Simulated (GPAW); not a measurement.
Planning a run of GPAW 26.7.0 on CdS (Greenockite). The input:

```python
import json
import numpy as np
from gpaw.mpi import world
from gpaw import GPAW

calc = GPAW('gs.gpw').fixed_density(kpts={'size': (3, 3, 4), 'gamma': True},
    parallel={'domain': 1, 'band': 1},
    txt='nscf.txt')
calc.diagonalize_full_hamiltonian(nbands=238)
calc.write('full.gpw', mode='all')
res = {}
kpts = calc.get_ibz_k_points()
res['kpts'] = kpts
res['eigenvalues'] = [calc.get_eigenvalues(kpt=k) for k in range(len(kpts))]
res['n_electrons'] = calc.get_number_of_electrons()

if world.rank == 0:
    with open('result.json', 'w') as f:
        json.dump(res, f, default=lambda x: x.tolist())
```

The database entry behind the starting cell differs from later determinations by our own check (about 0.35 % long), so it need not match the best structure at ambient conditions.

```sh
mpirun -n 4 gpaw python run.py
```

The stored states that it reads are on a 3×3×4 mesh. The structure is hexagonal, space group P6_3mc (No. 186). The conventional cell has a = 4.150 Å, b = 4.150 Å, c = 6.737 Å, α = 90.00°, β = 90.00°, γ = 120.00°. Nearest to Cd lie 4 S at 2.53 to 2.54 Å. Nearest to S lie 4 Cd at 2.53 to 2.54 Å. Farther neighbours and most contacts between anions are not listed.

Estimate wall time and host memory on 4 MPI ranks of AMD EPYC 7571, shared host.

It took 73 s; on shared hardware allow 37 s to 2.4 min. Peak host memory was 2.2 GiB.

[Paths, hosts, dates, memory and timing lines, banners, echoed tables and standing remarks are left out of the program output.]

[Logs are printed without paths, hosts, clocks, repeated set-up lines and the standing remarks that a program may print on its own settings, such as how far it seeks lower states.]

[Runs of the session that timed out or met a known fault of the program may be left out.]

[Hosts, paths, dates, database ids (printed as entryN), source tags and the programs' standing remarks are cut or masked in the printed files.]
